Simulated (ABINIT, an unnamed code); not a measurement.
Planning a run of ABINIT 10.8.3 on K2Te (Fm-3m). The input:

```
acell 3*1.0 Angstrom
rprim 
  0.000000000000 4.076000000000 4.076000000000
  4.076000000000 0.000000000000 4.076000000000
  4.076000000000 4.076000000000 0.000000000000
ntypat 2
znucl 19 52
natom 3
typat 1 1 2
xred 
  0.250000000000 0.250000000000 0.250000000000
  0.750000000000 0.750000000000 0.750000000000
  0.000000000000 0.000000000000 0.000000000000
pp_dirpath "pseudos"
pseudos "K.upf, Te.upf"
ecut 34
ngkpt 4 4 4
nshiftk 1
shiftk 0 0 0
kptopt 1
chksymbreak 0
nband 22
occopt 1
tolvrs 1e-10
nstep 60
prtwf 0
optforces 0
optstress 0
indata_prefix "in"
outdata_prefix "out"
tmpdata_prefix "tmp"
```

The database entry behind the starting cell differs from later determinations by our own check (0.1 to 0.3 % short, probably kX units), so it need not match the best structure at ambient conditions.

```sh
OMP_NUM_THREADS=1 mpirun -n 4 abinit run.abi > log
```

Question: Estimate wall time and host memory on 4 MPI ranks of Arm Neoverse N1, shared host.

It took 33 s; on shared hardware allow 17 s to 66 s. Peak host memory was 0.45 GiB.

[Paths, hosts, dates, memory and timing lines, banners, echoed tables and standing remarks are left out of the program output.]

[Logs are printed without paths, hosts, clocks, repeated set-up lines and the standing remarks that a program may print on its own settings, such as how far it seeks lower states.]

[Runs of the session that timed out or met a known fault of the program may be left out.]

[Hosts, paths, dates, database ids (printed as entryN), source tags and the programs' standing remarks are cut or masked in the printed files.]

[G0W0 gaps are taken among the corrected bands and points alone; a level outside them can change the order at an edge.]

[Where the unnamed code stands beside ABINIT at settings called matched, ABINIT's density can come from a denser mesh and the files from another edition; pairs whose starting gaps differed by over 0.03 eV were left out, so agreement reads better than it is.]
